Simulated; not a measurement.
# LiF (Griceite, Fm-3m) under biaxial strain in the (111) plane, part 3 of 3

Wanted: the shifts of the zone-centre modes of LiF (Griceite, Fm-3m) with strain.

DFT PBE, scalar-relativistic, plane waves, PAW; PAW set soft_1.

So far, highest optical mode at the zone centre (no LO-TO term) (cm⁻¹): step 4 (zone-centre response at rest) 266; step 6 (strain 4 %) 214.

### Step 8. Modes of this member: biaxial strain of -4 % in the (111) plane

The zone-centre modes follow for biaxial strain of -4 % in the (111) plane, with the response to a field.

input.yaml

```yaml
crystal:
  lattice:
    - [0.0737350727, 2.0259995007, 2.0259995007]
    - [2.0259995007, 0.0737350727, 2.0259995007]
    - [2.0259995007, 2.0259995007, 0.0737350727]
  atoms:
    - { symbol: Li, position: [0.0, 0.0, 0.0] }
    - { symbol: F, position: [0.5, 0.5, 0.5] }
kpoints:
  mp_grid: { grid: [12, 12, 12] }
hamiltonian:
  xc: pbe
  pseudopotentials: { kind: paw, paw: { folder: soft_1 } }
scf:
  occupations: { method: fixed }
output:
  eigenvalues: true
phonons:
  method: dfpt
  dielectric: true
  rigid_motions: translations
```

Started as:

```sh
> dft run input.yaml --threads 4 --pin off --max-ram 10240MiB --backend cpu --events-out ev --progress --plain --runs-dir out
```

Numbers of over 12 decimals in the logs are rounded to 6 here.

The program printed:

```text
[...]
Crystal: 2 atoms, lattice volume = 15.725 Å³
Basis set: ecut = 420 eV, 307 PW (Γ), exchange–correlation on 40×40×40 points (8 copies of the dense FFT grid, shifted against one another)
Bands: 9, of which v1, the nominal top of the filled ones, is band 5 counted from 1 (4 counted from 0)
Symmetry: 12 space group operations
k-points: 476 of 1728 (irreducible under 2 space group operations, time reversal used)
[...]
optical modes at Γ + LO–TO along q̂ = [1.0000, 0.0000, 0.0000]:
      ω (cm⁻¹)  modes    IR ((D/Å)²/amu)
[...]
optical modes at Γ + LO–TO along q̂ = [0.0000, 1.0000, 0.0000]:
      ω (cm⁻¹)  modes    IR ((D/Å)²/amu)
[...]
655.02      1             4.9826
  optical modes at Γ + LO–TO along q̂ = [0.0000, 0.0000, 1.0000]:
      ω (cm⁻¹)  modes    IR ((D/Å)²/amu)
        320.14      1             4.8998
        320.96      1             5.0569
        655.02      1             4.9826
[key lines of the parts left out:]
SCF converged after 8 iterations
Free energy (F): -1016.145708 eV
Fermi energy:    1.400246 eV
```

The job ended after 12 s (4 threads of Arm Neoverse N1, shared host; peak memory 0.48 GiB).

This step gave:

| Quantity | Value |
| --- | --- |
| sum-rule residual before enforcement | 3.32e-5 eV/Å² |
| miss of the charge sum rule | 3.36e-6 e |
| highest optical mode at the zone centre (no LO-TO term) | 321.4 cm⁻¹ |
| lowest optical zone-centre mode | 320.1 cm⁻¹ |
| mean high-frequency dielectric constant | 2.070 |
| largest Born charge (third of the trace) | 1.047 e |
| mean static dielectric constant | 8.643 |
| top of the zone-centre spectrum with the field | 655.0 cm⁻¹ |

Without the LO-TO term. Patterns of degenerate modes are one choice out of their space. Modes at Γ, with each element's share of the kinetic energy:

| mode | frequency (cm⁻¹) | symmetry | Li % | F % |
| --- | --- | --- | --- | --- |
| 1 | 0.0 | acoustic | 27 | 73 |
| 2 | 0.0 | acoustic | 27 | 73 |
| 3 | 0.0 | acoustic | 27 | 73 |
| 4 | 320.1 | Eu | 73 | 27 |
| 5 | 320.1 | Eu | 73 | 27 |
| 6 | 321.4 | A2u | 73 | 27 |

Transverse modes. Infrared lines, with heights relative to the strongest:

| position (cm⁻¹) | relative intensity |
| --- | --- |
| 320 | 100 |
| 321 | 52 |

Without the LO-TO term the lowest optical mode is real, 320 cm⁻¹, and the highest lies at 321.4 cm⁻¹.

For the highest optical mode at the zone centre (no LO-TO term), step 4 gave 266 cm⁻¹; this run, with strain -4 %, gives 321 cm⁻¹ (+21 %).

### Step 9. All members side by side

The members are set side by side, also those not shown above.

Stress is positive in compression; energies are extrapolated to zero smearing, and E0 is that at rest; the axis is the normal of the plane; the edges not held and the atoms are relaxed in each cell. State of the crystal along the series:

| strain (%) | in-plane stress (GPa) | free strain along [111] (%) | E - E0 (meV/atom) | gap on mesh (eV) | ε∞ along the axis | ε∞ across the axis, mean | ε0 along the axis | ε0 across the axis, mean | largest Born charge in size, a third of the trace (e) |
| --- | --- | --- | --- | --- | --- | --- | --- | --- | --- |
| -4 | 7.846 | 1.439 | 15.28 | 9.311 | 2.089 | 2.061 | 8.838 | 8.545 | 1.047 |
| -3 | 5.628 | 1.08 | 8.397 | 9.193 | 2.078 | 2.057 | 9.306 | 9.039 | 1.049 |
| -2 | 3.592 | 0.7221 | 3.648 | 9.076 | 2.067 | 2.054 | 9.832 | 9.614 | 1.05 |
| -1 | 1.72 | 0.362 | 0.9069 | 8.958 | 2.058 | 2.051 | 10.43 | 10.29 | 1.052 |
| 0 | 0.002526 | 0 | 0 | 8.841 | 2.048 | 2.048 | 11.1 | 11.1 | 1.054 |
| 1 | -1.576 | -0.3624 | 0.8585 | 8.657 | 2.04 | 2.046 | 11.86 | 12.07 | 1.056 |
| 2 | -3.023 | -0.7305 | 3.293 | 8.479 | 2.032 | 2.043 | 12.73 | 13.27 | 1.057 |
| 3 | -4.347 | -1.104 | 7.237 | 8.307 | 2.024 | 2.041 | 13.74 | 14.76 | 1.059 |
| 4 | -5.561 | -1.484 | 12.56 | 8.141 | 2.017 | 2.038 | 14.91 | 16.7 | 1.061 |

Without the LO-TO term; optical modes are counted from below at rest and tracked from member to member by their patterns, and modes that stay within 0.3 cm⁻¹ of each other stand once; labels, where given, are those at rest; the edges not held and the atoms are relaxed in each cell. Optical modes along the series:

| strain (%) | optical mode 1 T1u, doublet (cm⁻¹) | optical mode 2 T1u, singlet (cm⁻¹) |
| --- | --- | --- |
| -4 | 320.1 | 321.4 |
| -3 | 307 | 307.1 |
| -2 | 293.6 | 293 |
| -1 | 279.8 | 279.3 |
| 0 | 265.8 | 265.8 |
| 1 | 251.3 | 252.5 |
| 2 | 236.4 | 239.5 |
| 3 | 221.1 | 226.7 |
| 4 | 205.1 | 214.1 |

Value and slope at zero strain of a cubic (a lower polynomial where under five rows exist) through the rows within 2 % of rest. Slopes at rest:

| mode | frequency (cm⁻¹) | shift per percent of strain (cm⁻¹) | shift per GPa of compressive stress (cm⁻¹) |
| --- | --- | --- | --- |
| optical mode 1 T1u, doublet | 265.8 | -14.26 | 8.66 |
| optical mode 2 T1u, singlet | 265.8 | -13.39 | 8.13 |

### Step 10. Summary of results

```json
{
 "members": "9",
 "highest optical mode at the zone centre (no LO-TO term), at rest": "265.8 cm⁻¹",
 "biaxial modulus in the (111) plane": "165 GPa",
 "optical mode 1 T1u, doublet, shift per percent": "-14.26 cm⁻¹",
 "optical mode 2 T1u, singlet, shift per percent": "-13.39 cm⁻¹"
}
```

In words: The stress changes by 1.65 GPa for each percent, a biaxial modulus of 165 GPa in the (111) plane. For each percent the free edge responds with -0.36 %. The strain lowers the symmetry: the level at 265.8 cm⁻¹ splits, into 320.1 and 321.4 cm⁻¹ at -4 %. The fastest shift in the table of slopes is -14.3 cm⁻¹ for each percent (optical mode 1 T1u, doublet), or 8.7 cm⁻¹ for each GPa of compressive stress. For small strain, the measured shift of a line that Raman or infrared light can see, divided by its slope, estimates the stress, if the state of stress is of this kind. For infrared-active modes these slopes hold for the transverse lines; longitudinal ones carry the field and shift otherwise. These are harmonic frequencies at zero temperature: anharmonic shifts, linewidths and thermal expansion are left out. Only the zone centre was solved, so an instability at another wavevector cannot show here.

[Logs are printed without paths, hosts, clocks, repeated set-up lines and the standing remarks that a program may print on its own settings, such as how far it seeks lower states.]

[Hosts, paths, dates, database ids (printed as entryN), source tags and the programs' standing remarks are cut or masked in the printed files.]
